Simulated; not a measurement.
# P_Mg in MgO (Fm-3m), charge 0

Wanted: the geometry of P_Mg at charge 0 in MgO (Fm-3m), and the states that it brings. We take a cell of 54 host atoms with 1 Mg taken out and 1 P put in.

Program: an electronic-structure code. Level of theory: plane-wave PAW DFT, r2SCAN; relaxation and single points of a defect supercell. Results are calculated unless marked as measured.

## Step 1: Starting point

The cell holds 54 atoms: 26 Mg, 27 O and 1 P. Its edges and angles: a = 8.925 Å, b = 8.925 Å, c = 8.925 Å, α = 60.0°, β = 60.0°, γ = 60.0°. It derives from MgO (space group Fm-3m). Nearest the centre at fractional (0.667, 0.667, 0.333): P51 at 0.00 Å, O28 at 2.10 Å, O44 at 2.10 Å, O32 at 2.10 Å, O34 at 2.10 Å, O46 at 2.10 Å, O50 at 2.10 Å, Mg9 at 2.98 Å.

The host's dielectric constants go in as inputs: 3.24 for the electrons alone, 10.37 with the ions, from a response run on this crystal (DFPT, PBEsol) at that run's own cell.

The cell's shortest repeat is 8.9 Å.

Spin is on, and the cell's moment is fixed at 1 μB.

## Step 2: Relaxing the atoms, r2SCAN

Random displacements of about 0.05 Å break the site symmetry at the start, so that the relaxation can reach a distorted minimum if there is one. Forces are taken at one point at (¼, ¼, ¼). The electron count is odd, so at least one spin is unpaired; this run locks the moment at 1 μB.

Input file q0_M1.relax/input.yaml:

```yaml
crystal:
  lattice:
    - [0.0, 6.31124291, 6.31124291]
    - [6.31124291, 0.0, 6.31124291]
    - [6.31124291, 6.31124291, 0.0]
  atoms:
    - { symbol: Mg, position: [0.0, 0.0, 0.0] }
    - { symbol: O, position: [0.16666667, 0.16666667, 0.16666667] }
    - { symbol: Mg, position: [0.0, 0.0, 0.33333333] }
    - { symbol: O, position: [0.16666667, 0.16666667, 0.5] }
    - { symbol: Mg, position: [0.0, 0.0, 0.66666667] }
    - { symbol: O, position: [0.16666667, 0.16666667, 0.83333333] }
    - { symbol: Mg, position: [0.0, 0.33333333, 0.0] }
    - { symbol: O, position: [0.16666667, 0.5, 0.16666667] }
    - { symbol: Mg, position: [0.0, 0.33333333, 0.33333333] }
    - { symbol: O, position: [0.16666667, 0.5, 0.5] }
    - { symbol: Mg, position: [0.0, 0.33333333, 0.66666667] }
    - { symbol: O, position: [0.16666667, 0.5, 0.83333333] }
    - { symbol: Mg, position: [0.0, 0.66666667, 0.0] }
    - { symbol: O, position: [0.16666667, 0.83333333, 0.16666667] }
    - { symbol: Mg, position: [0.0, 0.66666667, 0.33333333] }
    - { symbol: O, position: [0.16666667, 0.83333333, 0.5] }
    - { symbol: Mg, position: [0.0, 0.66666667, 0.66666667] }
    - { symbol: O, position: [0.16666667, 0.83333333, 0.83333333] }
    - { symbol: Mg, position: [0.33333333, 0.0, 0.0] }
    - { symbol: O, position: [0.5, 0.16666667, 0.16666667] }
    - { symbol: Mg, position: [0.33333333, 0.0, 0.33333333] }
    - { symbol: O, position: [0.5, 0.16666667, 0.5] }
    - { symbol: Mg, position: [0.33333333, 0.0, 0.66666667] }
    - { symbol: O, position: [0.5, 0.16666667, 0.83333333] }
    - { symbol: Mg, position: [0.33333333, 0.33333333, 0.0] }
    - { symbol: O, position: [0.5, 0.5, 0.16666667] }
    - { symbol: Mg, position: [0.33333333, 0.33333333, 0.33333333] }
    - { symbol: O, position: [0.5, 0.5, 0.5] }
    - { symbol: Mg, position: [0.33333333, 0.33333333, 0.66666667] }
    - { symbol: O, position: [0.5, 0.5, 0.83333333] }
    - { symbol: Mg, position: [0.33333333, 0.66666667, 0.0] }
    - { symbol: O, position: [0.5, 0.83333333, 0.16666667] }
    - { symbol: Mg, position: [0.33333333, 0.66666667, 0.33333333] }
    - { symbol: O, position: [0.5, 0.83333333, 0.5] }
    - { symbol: Mg, position: [0.33333333, 0.66666667, 0.66666667] }
    - { symbol: O, position: [0.5, 0.83333333, 0.83333333] }
    - { symbol: Mg, position: [0.66666667, 0.0, 0.0] }
    - { symbol: O, position: [0.83333333, 0.16666667, 0.16666667] }
    - { symbol: Mg, position: [0.66666667, 0.0, 0.33333333] }
    - { symbol: O, position: [0.83333333, 0.16666667, 0.5] }
    - { symbol: Mg, position: [0.66666667, 0.0, 0.66666667] }
    - { symbol: O, position: [0.83333333, 0.16666667, 0.83333333] }
    - { symbol: Mg, position: [0.66666667, 0.33333333, 0.0] }
    - { symbol: O, position: [0.83333333, 0.5, 0.16666667] }
    - { symbol: Mg, position: [0.66666667, 0.33333333, 0.33333333] }
    - { symbol: O, position: [0.83333333, 0.5, 0.5] }
    - { symbol: Mg, position: [0.66666667, 0.33333333, 0.66666667] }
    - { symbol: O, position: [0.83333333, 0.5, 0.83333333] }
    - { symbol: Mg, position: [0.66666667, 0.66666667, 0.0] }
    - { symbol: O, position: [0.83333333, 0.83333333, 0.16666667] }
    - { symbol: P, position: [0.66666667, 0.66666667, 0.33333333] }
    - { symbol: O, position: [0.83333333, 0.83333333, 0.5] }
    - { symbol: Mg, position: [0.66666667, 0.66666667, 0.66666667] }
    - { symbol: O, position: [0.83333333, 0.83333333, 0.83333333] }
  host:
    repeats: [3, 3, 3]
    atoms:
      - { symbol: Mg, position: [0.0, 0.0, 0.0] }
      - { symbol: O, position: [0.5, 0.5, 0.5] }
basis:
  ecutwfc: 500
  xc_grid: 2
hamiltonian:
  xc: r2scan
  pseudopotentials: { kind: paw, paw: { folder: soft_1 } }
kpoints:
  mp_grid: { grid: [1, 1, 1], shift: [0.25, 0.25, 0.25] }
magnetization:
  spin_polarized: true
  initial_magnetization: 1
  spin_locking: { lock_magnetization: hard }
scf:
  occupations: { method: fixed }
  max_iter: 80
output:
  forces: true
  charged_corrections:
    epsilon: 3.24
    static_epsilon: 10.37
    defect_position: [0.666667, 0.666667, 0.333333]
relax:
  f_tol: 0.02
  max_steps: 80
  random_displacement: { amplitude: 0.05, seed: 3996 }
checkpoint:
  write: "../q0_M1.relax.run"
  compress: false
  write_wavefunctions: true
  write_every: 100000
```

The run is started by

```
dft run input.yaml --threads 4 --pin off --max-ram 7536MiB --backend cpu --events-out ev --progress --plain --runs-dir out
```

Numbers of over 12 decimals in the logs are rounded to 6 here.

Log:

```text
[... repeated set-up lines and file paths are left out, and long positions are rounded to six places ...]
Warning: This run holds its total moment fixed (magnetization.spin_locking.lock_magnetization: hard) and mixes its density by anderson or broyden (scf.mixing.algorithm, typed or taken by auto). [...]
Engine: dft, aarch64-unknown-linux-gnu
Pseudopotentials: kind: paw
Pseudopotential: Mg, paw, valence charge 10, recommended cutoff 500 eV (meta_gga), soft_1/Mg.paw
Pseudopotential: O, paw, valence charge 6, recommended cutoff 500 eV (meta_gga), soft_1/O.paw
Pseudopotential: P, paw, valence charge 5, recommended cutoff 500 eV (meta_gga), soft_1/P.paw
Functional definition: r2SCAN
  parameter k0 = 0.174
  parameter k1 = 0.065
  parameter a1 = 4.9479
  exchange = r2scan_x(k0 = k0, k1 = k1, a1 = a1)
  correlation = r2scan_c
Crystal: 54 atoms, lattice volume = 502.776 Å³
Basis set: ecut = 500 eV, 12675 PW (Γ), exchange–correlation on 144×144×144 points (8 copies of the dense FFT grid, shifted against one another)
Bands: 268, of which v1, the nominal top of the filled ones, is band 214 counted from 1 (213 counted from 0)
Symmetry: 1 space group operations
k-points: 1
Non-local potential: Mg, projectors of the file, l = 0: 3, l = 1: 2, l = 2: 1
Non-local potential: O, projectors of the file, l = 0: 2, l = 1: 2, l = 2: 1
Non-local potential: P, projectors of the file, l = 0: 2, l = 1: 2, l = 2: 1
PAW form: soft (Blöchl's): semilocal exchange-correlation on the pseudo side does not see the compensation charge
PAW frozen core: Mg, regenerated for the run's functional (the file was generated under x = pbe(κ = 0.804, μ = 0.219515), c = pbe(β = 0.066725))
PAW frozen core: O, regenerated for the run's functional (the file was generated under x = pbe(κ = 0.804, μ = 0.219515), c = pbe(β = 0.066725))
PAW frozen core: P, regenerated for the run's functional (the file was generated under x = pbe(κ = 0.804, μ = 0.219515), c = pbe(β = 0.066725))
PAW one-centre angular grid: Mg, 302 points (default); XC on 224 Gauss nodes
PAW one-centre angular grid: O, 302 points (default); XC on 160 Gauss nodes
PAW one-centre angular grid: P, 302 points (default); XC on 160 Gauss nodes
Initial density: superposition of atomic densities (chi_scale 0.1, normalization cell, long waves kept (reshape's long-wave potential 0.28 eV rms))
Starting moments: Σ|m| = 1 μB on 54 of 54 sites
Initial wavefunctions: pseudopotential atomic-orbital guess
Functional: x = r2scan, c = r2scan; τ floored in thin density (d = 2e-4 eV/Å³)
SCF iter   1: F=—  HF=-66269.712734 eV  |F-HF|=—  |Δ(HF+E_count)|=         —  Δρ=4.30e-2 (↑3.91e-2 ↓4.30e-2)  dr2=3.14e1  dr2_τ=5.24e-1  dr2_m=2.28e-2  M=1.000 μB ∫|m|=1.001 μB  β_m=1.20  ethr=3.10e-3  ⟨swp⟩=6.0  Hψ=1546  notcnv=0  defer=100
preconditioner: auto → Resta (q_TF=auto, 2.655 Å⁻¹)  ε∞=3.1  [insulator: Δε(μ)=1.608 eV  Ē_g=17.050 eV  n_scr=168 (ndim 8)  ℏωp=24.5 eV  f_vac=0.000  ε∞_Penn≈3.1]
spin=Collinear: Resta preconditioning applied to the charge; magnetization (m = ρ↑ − ρ↓) channel mixes plain (no charge-response kernel on spin).
SCF iter   2: F=—  HF=-66272.412204 eV  |F-HF|=—  |Δ(HF+E_count)|=    2.70e0  Δρ=2.86e-2 (↑2.86e-2 ↓2.80e-2)  dr2=1.41e1  dr2_τ=8.29e-2  dr2_m=1.58e-3  M=1.000 μB ∫|m|=1.037 μB  β_m=1.20  ethr=3.10e-3  ⟨swp⟩=3.0  Hψ=1006  notcnv=0  defer=102  κ⁻¹=1.0e0(r=1)
SCF iter   3: F=—  HF=-66275.032838 eV  |F-HF|=—  |Δ(HF+E_count)|=    2.62e0  Δρ=1.46e-2 (↑1.46e-2 ↓1.03e-2)  dr2=2.26e0  dr2_τ=3.86e-2  dr2_m=1.39e-1  M=1.000 μB ∫|m|=1.087 μB  β_m=1.20  ethr=3.10e-3  ⟨swp⟩=3.0  Hψ=953  notcnv=0  defer=102  κ⁻¹=4.4e-2(r=2)
SCF iter   4: F=—  HF=-66275.510677 eV  |F-HF|=—  |Δ(HF+E_count)|=   4.78e-1  Δρ=1.01e-2 (↑1.01e-2 ↓8.81e-3)  dr2=1.39e0  dr2_τ=1.76e-2  dr2_m=1.09e-2  M=1.000 μB ∫|m|=1.113 μB  β_m=1.20  ethr=5.29e-4  ⟨swp⟩=3.0  Hψ=777  notcnv=0  defer=105  κ⁻¹=8.9e-3(r=3)
SCF iter   5: F=—  HF=-66276.048926 eV  |F-HF|=—  |Δ(HF+E_count)|=   5.38e-1  Δρ=4.30e-3 (↑3.38e-3 ↓4.30e-3)  dr2=1.63e-1  dr2_τ=3.60e-3  dr2_m=1.82e-2  M=1.000 μB ∫|m|=1.224 μB  β_m=1.20  ethr=3.25e-4  ⟨swp⟩=3.0  Hψ=747  notcnv=0  defer=105  κ⁻¹=3.3e-3(r=4)
SCF iter   6: F=—  HF=-66276.221739 eV  |F-HF|=—  |Δ(HF+E_count)|=   1.73e-1  Δρ=1.70e-3 (↑1.70e-3 ↓1.64e-3)  dr2=2.76e-2  dr2_τ=4.89e-4  dr2_m=2.47e-3  M=1.000 μB ∫|m|=1.170 μB  β_m=1.20  ethr=3.82e-5  ⟨swp⟩=3.0  Hψ=884  notcnv=0  defer=105  κ⁻¹=1.8e-3(r=5)
SCF iter   7: F=—  HF=-66276.236713 eV  |F-HF|=—  |Δ(HF+E_count)|=   1.50e-2  Δρ=9.96e-4 (↑9.96e-4 ↓8.77e-4)  dr2=8.28e-3  dr2_τ=1.33e-4  dr2_m=1.08e-4  M=1.000 μB ∫|m|=1.138 μB  β_m=1.20  ethr=6.47e-6  ⟨swp⟩=3.0  Hψ=827  notcnv=0  defer=105  κ⁻¹=2.5e-4(r=6)
SCF iter   8: F=—  HF=-66276.241489 eV  |F-HF|=—  |Δ(HF+E_count)|=   4.78e-3  Δρ=4.47e-4 (↑4.20e-4 ↓4.47e-4)  dr2=2.00e-3  dr2_τ=2.86e-5  dr2_m=3.79e-5  M=1.000 μB ∫|m|=1.136 μB  β_m=1.20  ethr=1.94e-6  ⟨swp⟩=3.0  Hψ=1081  notcnv=0  defer=105  κ⁻¹=5.0e-5(r=7)
SCF iter   9: F=—  HF=-66276.243187 eV  |F-HF|=—  |Δ(HF+E_count)|=   1.70e-3  Δρ=2.13e-4 (↑2.13e-4 ↓1.79e-4)  dr2=5.16e-4  dr2_τ=6.27e-6  dr2_m=1.34e-5  M=1.000 μB ∫|m|=1.139 μB  β_m=1.20  ethr=4.68e-7  ⟨swp⟩=2.5  Hψ=659  notcnv=0  defer=105  κ⁻¹=1.2e-5(r=8)
SCF iter  10: F=—  HF=-66276.243525 eV  |F-HF|=—  |Δ(HF+E_count)|=   3.38e-4  Δρ=1.16e-4 (↑1.16e-4 ↓1.08e-4)  dr2=1.62e-4  dr2_τ=1.62e-6  dr2_m=4.66e-6  M=1.000 μB ∫|m|=1.138 μB  β_m=1.20  ethr=1.21e-7  ⟨swp⟩=3.0  Hψ=742  notcnv=0  defer=105  κ⁻¹=3.8e-6(r=8)
SCF iter  11: F=—  HF=-66276.243608 eV  |F-HF|=—  |Δ(HF+E_count)|=   8.28e-5  Δρ=8.16e-5 (↑8.16e-5 ↓6.24e-5)  dr2=5.63e-5  dr2_τ=6.28e-7  dr2_m=5.10e-6  M=1.000 μB ∫|m|=1.138 μB  β_m=1.20  ethr=3.81e-8  ⟨swp⟩=3.0  Hψ=818  notcnv=0  defer=105  κ⁻¹=1.7e-5(r=8)
SCF iter  12: F=—  HF=-66276.243644 eV  |F-HF|=—  |Δ(HF+E_count)|=   3.63e-5  Δρ=7.71e-5 (↑7.71e-5 ↓4.22e-5)  dr2=4.17e-5  dr2_τ=4.38e-7  dr2_m=4.22e-6  M=1.000 μB ∫|m|=1.138 μB  β_m=1.20  ethr=1.32e-8  ⟨swp⟩=3.0  Hψ=868  notcnv=0  defer=105  κ⁻¹=4.3e-6(r=8)
SCF iter  13: F=—  HF=-66276.243663 eV  |F-HF|=—  |Δ(HF+E_count)|=   1.93e-5  Δρ=5.97e-5 (↑5.97e-5 ↓3.21e-5)  dr2=2.45e-5  dr2_τ=3.08e-7  dr2_m=1.94e-6  M=1.000 μB ∫|m|=1.138 μB  β_m=1.20  ethr=9.78e-9  ⟨swp⟩=3.0  Hψ=818  notcnv=0  defer=105  κ⁻¹=1.4e-5(r=8)
SCF iter  14: F=—  HF=-66276.243676 eV  |F-HF|=—  |Δ(HF+E_count)|=   1.22e-5  Δρ=4.11e-5 (↑4.11e-5 ↓2.67e-5)  dr2=1.23e-5  dr2_τ=2.07e-7  dr2_m=6.74e-7  M=1.000 μB ∫|m|=1.138 μB  β_m=1.20  ethr=5.74e-9  ⟨swp⟩=3.0  Hψ=819  notcnv=0  defer=105  κ⁻¹=5.0e-5(r=8)
[...]
relax step  19: F+E_penalty+E_count = -66278.12708594 eV  Δ(F+E_penalty+E_count) = +5.259e-4 eV  max|allowed force component| = 6.091e-2 eV/Å  Δτ_max = 0.0253 Å  (8 SCF iters, dr2 threshold 1.41e-6 eV, rejected (line search))
relax step  20: F+E_penalty+E_count = -66278.12927071 eV  Δ(F+E_penalty+E_count) = -1.659e-3 eV  max|allowed force component| = 3.443e-2 eV/Å  Δτ_max = 0.0123 Å  (9 SCF iters, accepted)
relax step  21: F+E_penalty+E_count = -66278.12964143 eV  Δ(F+E_penalty+E_count) = -3.707e-4 eV  max|allowed force component| = 2.499e-2 eV/Å  Δτ_max = 0.0046 Å  (8 SCF iters, accepted)
SCF iter   1: F=—  HF=-66278.129143 eV  |F-HF|=—  |Δ(HF+E_count)|=         —  Δρ=1.23e-4 (↑1.23e-4 ↓1.01e-4)  dr2=1.46e-4  dr2_τ=3.51e-4  dr2_m=1.34e-5  M=1.000 μB ∫|m|=1.195 μB  β_m=1.20  ethr=3.55e-7  ⟨swp⟩=4.0  Hψ=953  notcnv=0  defer=105
SCF iter   2: F=—  HF=-66278.129171 eV  |F-HF|=—  |Δ(HF+E_count)|=   2.82e-5  Δρ=7.74e-5 (↑7.74e-5 ↓6.68e-5)  dr2=7.70e-5  dr2_τ=1.06e-6  dr2_m=7.44e-7  M=1.000 μB ∫|m|=1.195 μB  β_m=1.20  ethr=3.41e-8  ⟨swp⟩=2.5  Hψ=793  notcnv=0  defer=104  κ⁻¹=1.0e0(r=1)
SCF iter   3: F=—  HF=-66278.129747 eV  |F-HF|=—  |Δ(HF+E_count)|=   5.75e-4  Δρ=4.66e-5 (↑4.56e-5 ↓4.66e-5)  dr2=3.07e-5  dr2_τ=4.15e-7  dr2_m=2.47e-8  M=1.000 μB ∫|m|=1.195 μB  β_m=1.20  ethr=1.80e-8  ⟨swp⟩=2.0  Hψ=627  notcnv=0  defer=102  κ⁻¹=3.5e-2(r=2)
SCF iter   4: F=—  HF=-66278.129750 eV  |F-HF|=—  |Δ(HF+E_count)|=   3.40e-6  Δρ=1.87e-5 (↑1.39e-5 ↓1.87e-5)  dr2=3.01e-6  dr2_τ=4.97e-8  dr2_m=2.58e-7  M=1.000 μB ∫|m|=1.195 μB  β_m=1.20  ethr=7.20e-9  ⟨swp⟩=2.5  Hψ=815  notcnv=0  defer=102  κ⁻¹=3.5e-3(r=3)
SCF iter   5: F=—  HF=-66278.129753 eV  |F-HF|=—  |Δ(HF+E_count)|=   2.58e-6  Δρ=6.62e-6 (↑6.62e-6 ↓6.08e-6)  dr2=6.61e-7  dr2_τ=8.22e-9  dr2_m=7.85e-9  M=1.000 μB ∫|m|=1.195 μB  β_m=1.20  ethr=7.04e-10  ⟨swp⟩=3.0  Hψ=899  notcnv=0  defer=102  κ⁻¹=5.9e-4(r=4)
SCF iter   6: F=—  HF=-66278.129753 eV  |F-HF|=—  |Δ(HF+E_count)|=   1.13e-7  Δρ=3.77e-6 (↑3.47e-6 ↓3.77e-6)  dr2=1.94e-7  dr2_τ=2.51e-9  dr2_m=3.12e-9  M=1.000 μB ∫|m|=1.195 μB  β_m=1.20  ethr=1.55e-10  ⟨swp⟩=2.0  Hψ=654  notcnv=0  defer=102  κ⁻¹=2.6e-4(r=5)
SCF iter   7: F=-66278.129753 eV  HF=-66278.129753 eV  |F-HF|=1.37e-8  |Δ(HF+E_count)|=   8.37e-8  Δρ=1.48e-6 (↑1.45e-6 ↓1.48e-6)  dr2=2.48e-8  dr2_τ=4.73e-10  dr2_m=7.00e-10  M=1.000 μB ∫|m|=1.195 μB  ethr=2.34e-11  ⟨swp⟩=4.5  Hψ=1586  notcnv=0
SCF 22 converged in 7 iterations: F = -66278.129753 eV  dr2 = 2.48e-8
relax step  22: F+E_penalty+E_count = -66278.12975312 eV  Δ(F+E_penalty+E_count) = -1.117e-4 eV  max|allowed force component| = 5.192e-3 eV/Å  Δτ_max = 0.0032 Å  (7 SCF iters, accepted)
NSCF: frozen V_eff on 1 k-points
the band table was solved once a step of the walk had ended and its energy, with any forces and stress, was formed, with the checks that follow a solve (2266 applications of the Hamiltonian). They found nothing against the state; [...]
iter 1 solved again at ethr=5.81e-12 eV; its pass at ethr=3.10e-3 eV (dr2=2.48e-8 eV) is discarded
SCF iter   1: F=—  HF=-66278.129753 eV  |F-HF|=—  |Δ(HF+E_count)|=         —  Δρ=1.48e-6 (↑1.45e-6 ↓1.48e-6)  dr2=2.48e-8  dr2_τ=4.73e-10  dr2_m=7.00e-10  M=1.000 μB ∫|m|=1.195 μB  β_m=1.20  ethr=5.81e-12  ⟨swp⟩=1.0  Hψ=1494  notcnv=0
SCF iter   2: F=-66278.129753 eV  HF=-66278.129753 eV  |F-HF|=7.99e-9  |Δ(HF+E_count)|=   9.66e-9  Δρ=1.08e-6 (↑1.01e-6 ↓1.08e-6)  dr2=1.37e-8  dr2_τ=2.24e-10  dr2_m=8.46e-11  M=1.000 μB ∫|m|=1.195 μB  ethr=5.81e-12  ⟨swp⟩=3.5  Hψ=1191  notcnv=0
SCF 23 converged in 2 iterations: F = -66278.129753 eV  dr2 = 1.37e-8
NSCF: frozen V_eff on 1 k-points
the band table was solved once a step of the walk had ended and its energy, with any forces and stress, was formed, with the checks that follow a solve (1589 applications of the Hamiltonian). They found nothing against the state; [...]
SCF converged after 2 iterations
Stability not checked: this state was not tested for a lower state beside it, because the mixer in use, unlike msr1, does not test its closes by its own steps (another_mixer; see scf.mixing.algorithm and scf.lower_state_search)
Magnetization: 1.0000 μB (214.0000 up, 213.0000 down)
Absolute magnetization: 1.1966 μB (∫|ρ↑−ρ↓|, with the PAW one-centre terms)
Spin contamination: 0.0123 ħ² per cell (⟨S²⟩ above its minimum at these occupations)
Per-site moments (μB) at R_I (Å): [(0.00340508, 0.787121), (1.746830704051946e-6, 0.866195), (-3.022284316555409e-6, 0.866710), [... 51 left out ...]
Free energy (F): -66278.129753 eV
Harris-Foulkes:  -66278.129753 eV  (|F-HF|=7.99e-9)
Internal energy: -66278.129753 eV  (E = F + TS)
E sigma→0 (E₀):  -66278.129753 eV
Fermi energy:    11.570109 (↑ 11.570109, ↓ 9.370264) eV
--- Per-component energies (eV) ---
  E_band       = -8084.466980
  E_kinetic    = 6610.955931
  E_local      = -44887.975313  (includes V_loc(G=0)·N_el)
  E_nonlocal   = 6499.889206
  E_hartree    = 15024.549894
  E_xc         = -2708.692323
  E_vxc        = -3869.770502  (∫ρ·V_xc dr)
  E_paw        = -12930.417011  (= ΣΔE_a)
  E_vpaw       = -2732.756245  (= ΣTr[D̂ρ^β])
  E_aug_tail   = 0.007106  (compensation charges beyond the density's cutoff)
  E_vtau       = 246.082777  (kinetic-family band-sum trace: ∫τ·v_τ [+ j·A + Jᵃ·Aᵃ] dr)
  E_ewald      = -33884.812581
  E_core_change = -1.634662  (= ΣΔE_core)
  E_smearing   = -0.000000  (= −TS)
  E_closure    = 0.000000  (closes the sum)
  Σ components = -66278.129753   (vs F -66278.129753, Δ=0.00e0)
--- Forces (eV/Å), atoms counted from 1 ---
  atom   1  Mg    -0.00084136    -0.00217365     0.00099135
  atom   2  O     -0.00026736    -0.00099794     0.00034050
  [... 25 atoms left out ...]
  atom  28  O      0.00008577    -0.00075181    -0.00084462
  [... 3 atoms left out ...]
  atom  32  O     -0.00035724    -0.00495686    -0.00208638
  [... 1 atom left out ...]
  atom  34  O      0.00521221    -0.00168831    -0.00044305
  atom  35  Mg     0.00221963     0.00110102     0.00000931
  [... 8 atoms left out ...]
  atom  44  O      0.00300944    -0.00181196     0.00000149
  [... 1 atom left out ...]
  atom  46  O     -0.00210626     0.00029840    -0.00050130
  atom  47  Mg    -0.00003448     0.00391577    -0.00032720
  [... 2 atoms left out ...]
  atom  50  O     -0.00079142    -0.00072135    -0.00316024
  atom  51  P     -0.00223179     0.00507759     0.00405215
  [... 1 atom left out ...]
  atom  53  Mg    -0.00058841     0.00284960     0.00016958
  [... 1 atom left out ...]
  max |Σ_I F_I| component: 3.67e-3 eV/Å
--- Band table (eV) ---
  k-point 0 ↑: bands = ["-67.4208", "-67.4041", "-67.4024", "-67.3522", [... 260 left out ...] "21.2505", "21.3001", "21.4060", "21.4774"]
  k-point 0 ↓: bands = ["-67.4210", "-67.4040", "-67.4023", "-67.3523", [... 260 left out ...] "21.2702", "21.3201", "21.4246", "21.4918"]
--- Relaxed structure (22 steps of the walk, 21 accepted, 0 SCFs on fresh bases) ---
  F+E_penalty+E_count = -66278.12975312 eV   max|allowed force component| = 5.192e-3 eV/Å
  atoms:
    - { symbol: Mg, position: [0.007314, 0.007236, -0.005389] }
    - { symbol: O, position: [0.166320, 0.166222, 0.169661] }
    [... 25 atoms left out ...]
    - { symbol: O, position: [0.474886, 0.474771, 0.530127] }
    [... 3 atoms left out ...]
    - { symbol: O, position: [0.515419, 0.821728, 0.163340] }
    [... 1 atom left out ...]
    - { symbol: O, position: [0.488632, 0.842881, 0.508240] }
    - { symbol: Mg, position: [0.336722, 0.663528, 0.664523] }
    [... 8 atoms left out ...]
    - { symbol: O, position: [0.821816, 0.515228, 0.163347] }
    [... 1 atom left out ...]
    - { symbol: O, position: [0.842978, 0.488523, 0.508315] }
    - { symbol: Mg, position: [0.663612, 0.336686, 0.664500] }
    [... 2 atoms left out ...]
    - { symbol: O, position: [0.856130, 0.856075, 0.145486] }
    - { symbol: P, position: [0.664874, 0.664904, 0.294360] }
    [... 1 atom left out ...]
    - { symbol: Mg, position: [0.666010, 0.665970, 0.656920] }
    [... 1 atom left out ...]
```

Elapsed: 6.9 min, on 4 threads of Arm Neoverse V2, shared host; peak memory 2.4 GiB.

[end of part 1 of 2]

[Logs are printed without paths, hosts, clocks, repeated set-up lines and the standing remarks that a program may print on its own settings, such as how far it seeks lower states.]

[Hosts, paths, dates, database ids (printed as entryN), source tags and the programs' standing remarks are cut or masked in the printed files.]

[A defect's name tells the site on which it was built; relaxed atoms can leave that site.]

[For some hosts the program warned that the k-mesh of the response run may be too coarse for force constants and the static dielectric constant; such warnings are not shown here.]
